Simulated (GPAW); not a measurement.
# Calculated records

How the form of the self-energy moves the gap of BN (R3m). The structure is trigonal, space group R3m (No. 160). Conventional cell: a = 2.502 Å, b = 2.502 Å, c = 10.119 Å, α = 90.00°, β = 90.00°, γ = 120.00°. Nearest to B lie 3 N at 1.44 Å. Nearest to N lie 3 B at 1.44 Å. Farther neighbours and most contacts between anions are not listed. The calculation used DFT, LDA, plane waves, PAW (and 3 further levels or steps) in GPAW 26.7.0, with cutoff 600 eV, GPAW PAW setups 1.2.1 data release, 8×8×8 k-mesh, nbands 225 in one of its runs. The G0W0, Godby-Needs plasmon pole is 5.809 eV, the one-shot HSE06 is 5.619 eV and the G0W0, extrapolated in the cutoff is 5.974 eV. The one-shot PBE0 is 6.344 eV, the G0W0, full frequency, Hilbert transform is 5.855 eV and the known limits are not at the basis limit. It took 6 runs, 39 min in all on 8 MPI ranks of AMD EPYC 7B13 (Zen 3), shared host (the runs of this entry). One-shot HSE06: −0.190 eV against G0W0, Godby-Needs plasmon pole. G0W0, extrapolated in the cutoff: +0.165 eV against G0W0, Godby-Needs plasmon pole, at other bands or cutoff, so not like for like. The cell and positions are those that the Materials Project relaxed with its own functionals (PBE, PBE+U or r2SCAN), kept fixed. This is not the form that BN usually takes at ambient conditions. Bands and cutoff are finite, so the gap is not at the basis limit. The miss can reach some tenths of an eV and take either sign; the mesh is an error of its own. The program warns of a poor linear fit in the extrapolation of some level, so the extrapolated values are rough.

[Runs of the session that timed out or met a known fault of the program may be left out.]

[Hosts, paths, dates, database ids (printed as entryN), source tags and the programs' standing remarks are cut or masked in the printed files.]
